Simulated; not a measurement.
# Where H_O puts its levels in the gap of CaO (Fm-3m), part 2 of 2

Aim: at which Fermi levels does H_O in CaO (Fm-3m) change its charge? The model is a cell of 54 host atoms with 1 O taken out and 1 H put in.

Place-levels on r2SCAN runs: charge-transition levels and formation energies with image-charge correction and potential alignment at the atomic sites; PAW set soft_1.

So far. Step 3 (Placing the levels, r2SCAN): Under r2SCAN the gap is 4.20 eV, (+2/+1) 0.00 (with band filling), (+1/0) 4.23 (outside the gap) (with band filling), (0/−1) 4.24 (outside the gap) (with band filling) eV.

### 4. Effect of the sampling

The relaxations' own energies give the levels at their sampling, for comparison.

levels.relax_mesh.yaml reads:

```yaml
host:
  run: host.relax.run
states: [qm1.relax.run, q0_M1.relax.run, qp1.relax.run, qp2_M1.relax.run, qm1_M2.relax.run]
chemical_potentials:
  O:
    energy: -565.989614
    dataset: <sha256 of the dataset>
  H:
    energy: -15.945394
    dataset: "<sha256 of the dataset>"
```

Command:

```console
$ dft place-levels levels.relax_mesh.yaml -- --threads 4 --pin off --max-ram 15073MiB
```

Numbers of over 12 decimals in the logs are rounded to 6 here.

What it wrote:

```text
(+2/+1) 0.006 eV beneath the valence edge (-0.314 eV without the band-filling correction), in the valence band
[...]
formation energy of charge +2: +2.336 eV with the Fermi level at the valence edge
formation energy of charge +1: +2.330 eV with the Fermi level at the valence edge
formation energy of charge 0: +6.554 eV with the Fermi level at the valence edge
formation energy of charge -1: +10.808 eV with the Fermi level at the valence edge
  edges by r2scan, gap 4.183 eV; the host is sampled to repeats of 10.17 Å
[... the lines on each state left out ...]
```

Run time: 0.17 s. Hardware: 4 threads of Arm Neoverse V1, shared host.

Levels between neighbouring charges, in eV above the valence top:

|  | gap (eV) | (+2/+1) | (+1/0) | (0/−1) |
| --- | --- | --- | --- | --- |
| one point at (¼, ¼, ¼) | 4.18 | -0.01 | 4.22 | 4.25 |
| a 2×2×2 shifted mesh | 4.20 | 0.00 | 4.23 | 4.24 |

Going from one point at (¼, ¼, ¼) to a 2×2×2 shifted mesh moves formation energies against the elements by up to 0.06 eV; band-filling terms, which differ between samplings, are in these energies.

### 5. place-levels, PBEsol

PBEsol on the same structure is run to see how far the result rests on the functional, though not on the errors that semilocal functionals share; the sampling changes too, to one point at (¼, ¼, ¼), so differences hold both changes.

qm1.pbesol/input.yaml reads:

```yaml
crystal:
  checkpoint: "../qm1.relax.run"
  host: checkpoint
total_charge: -1
basis:
  ecutwfc: 420
  xc_grid: 2
hamiltonian:
  xc: pbesol
  pseudopotentials: { kind: paw, paw: { folder: soft_1 }, xc_functional: pbe }
kpoints:
  mp_grid: { grid: [1, 1, 1], shift: [0.25, 0.25, 0.25] }
scf:
  occupations: { method: fermi_dirac, width: 0.01 }
  max_iter: 100
output:
  forces: true
  eigenvalues: true
  charged_corrections:
    epsilon: 3.85
    static_epsilon: 16.67
    defect_position: [0.5, 0.5, 0.5]
  eigenstates: { localisation: true }
  populations: true
  band_densities: [{ bands: [v1, v1] }, { bands: [c1, c1] }]
  write_density: true
  write_potential: true
  volumetric_format: npy
  elf: true
checkpoint:
  write: "../qm1.pbesol.run"
  compress: false
  write_wavefunctions: false
  write_every: 100000
```

Elapsed: 22 s, on 4 threads; peak memory 1.4 GiB.

levels.pbesol.yaml reads:

```yaml
host:
  run: host.pbesol.run
states: [qm1.pbesol.run, q0_M1.pbesol.run, qp1.pbesol.run, qp2_M1.pbesol.run, qm1_M2.pbesol.run]
geometry_from:
  qm1.pbesol.run: qm1.relax.run
  q0_M1.pbesol.run: q0_M1.relax.run
  qp1.pbesol.run: qp1.relax.run
  qp2_M1.pbesol.run: qp2_M1.relax.run
  qm1_M2.pbesol.run: qm1_M2.relax.run
chemical_potentials:
  O:
    energy: -558.291301
    dataset: <sha256 of the dataset>
  H:
    energy: -15.609228
    dataset: "<sha256 of the dataset>"
```

Command:

```console
$ dft place-levels levels.pbesol.yaml -- --threads 4 --pin off --max-ram 15073MiB
```

What it wrote:

```text
[...]
formation energy of charge +2: +2.305 eV with the Fermi level at the valence edge
formation energy of charge +1: +2.305 eV with the Fermi level at the valence edge
formation energy of charge 0: +5.881 eV with the Fermi level at the valence edge
formation energy of charge -1: +9.491 eV with the Fermi level at the valence edge
  edges by pbesol, gap 3.535 eV; the host is sampled to repeats of 10.17 Å
[... the lines on each state left out ...]
```

The job ended after 0.32 s (4 threads).

Under PBEsol the gap is 3.53 eV, (+2/+1) 0.00 (with band filling), (+1/0) 3.58 (outside the gap) (with band filling), (0/−1) 3.61 (outside the gap) (with band filling) eV.

### 6. The ladder

Levels between neighbouring charges, in eV above each run's own valence top:

```
                                        gap (eV)  (+2/+1)  (+1/0)  (0/−1)  CPU time a state at this stage (restarts are quicker than cold starts)
            r2SCAN, 2×2×2 shifted mesh      4.20     0.00    4.23    4.24                                                                  12 min
PBEsol on r2SCAN structures, (¼, ¼, ¼)      3.53     0.00    3.58    3.61                                                                 2.6 min
```

### 7. What came out

```
gap of the host                                                             : 4.20 eV (r2SCAN)
level (plus 2/plus 1)                                                       : 0.00 eV above the valence top (-0.37 eV above the valence top without the band-filling term)
level (plus 1/0)                                                            : 4.23 eV above the valence top, past the conduction bottom (4.34 eV above the valence top without the band-filling term)
level (0/minus 1)                                                           : 4.24 eV above the valence top, past the conduction bottom (4.50 eV above the valence top without the band-filling term)
lowest of the charges placed, just above the valence top (0.02 eV)          : +1
lowest of the charges placed, just below the conduction bottom (0.02 eV)    : +1
lowest formation energy at mid-gap of the charges run, elemental references : 4.48 eV
```

**Reading.** Of the charges placed (−1, 0, +1 and +2), +1 is the lowest from 0.02 eV above the valence top to 0.02 eV below the conduction bottom, a gap of 4.20 eV. States placed: +2 at 1 μB; +1 at 0 μB; 0 at 1 μB; −1 at 0 μB and 2 μB. Other spin states or structures, where not listed, weren't placed. The program finds carriers beyond a band edge of the host and adds a band-filling term at charge −1 (-0.36 eV), 0 (-0.11 eV) and +2 (-0.37 eV); steps to such a charge show no bound level, and a defect level inside a band would be read the same way. H is taken at its element; compounds, which aren't counted here, bound the chemical potentials and would shift these formation energies. Going from one point at (¼, ¼, ¼) to a 2×2×2 shifted mesh moves formation energies against the elements by up to 0.06 eV; band-filling terms, which differ between samplings, are in these energies. The program doubts the alignment of potentials for at least one state, a sign that the cell is small. Limits: r2SCAN makes the gap too small and tends to spread out bound carriers; where a gas molecule sets a chemical potential or the host's formation energy, its binding is uncorrected; force components of up to 0.14 eV/Å remain in a run at the final settings.

[Logs are printed without paths, hosts, clocks, repeated set-up lines and the standing remarks that a program may print on its own settings, such as how far it seeks lower states.]

[Hosts, paths, dates, database ids (printed as entryN), source tags and the programs' standing remarks are cut or masked in the printed files.]

[Where a table of states has a column of steps, it counts the stored structures, which are thinned; the runs took as many ionic steps or more.]

[A defect's name tells the site on which it was built; relaxed atoms can leave that site.]

[For some hosts the program warned that the k-mesh of the response run may be too coarse for force constants and the static dielectric constant; such warnings are not shown here.]
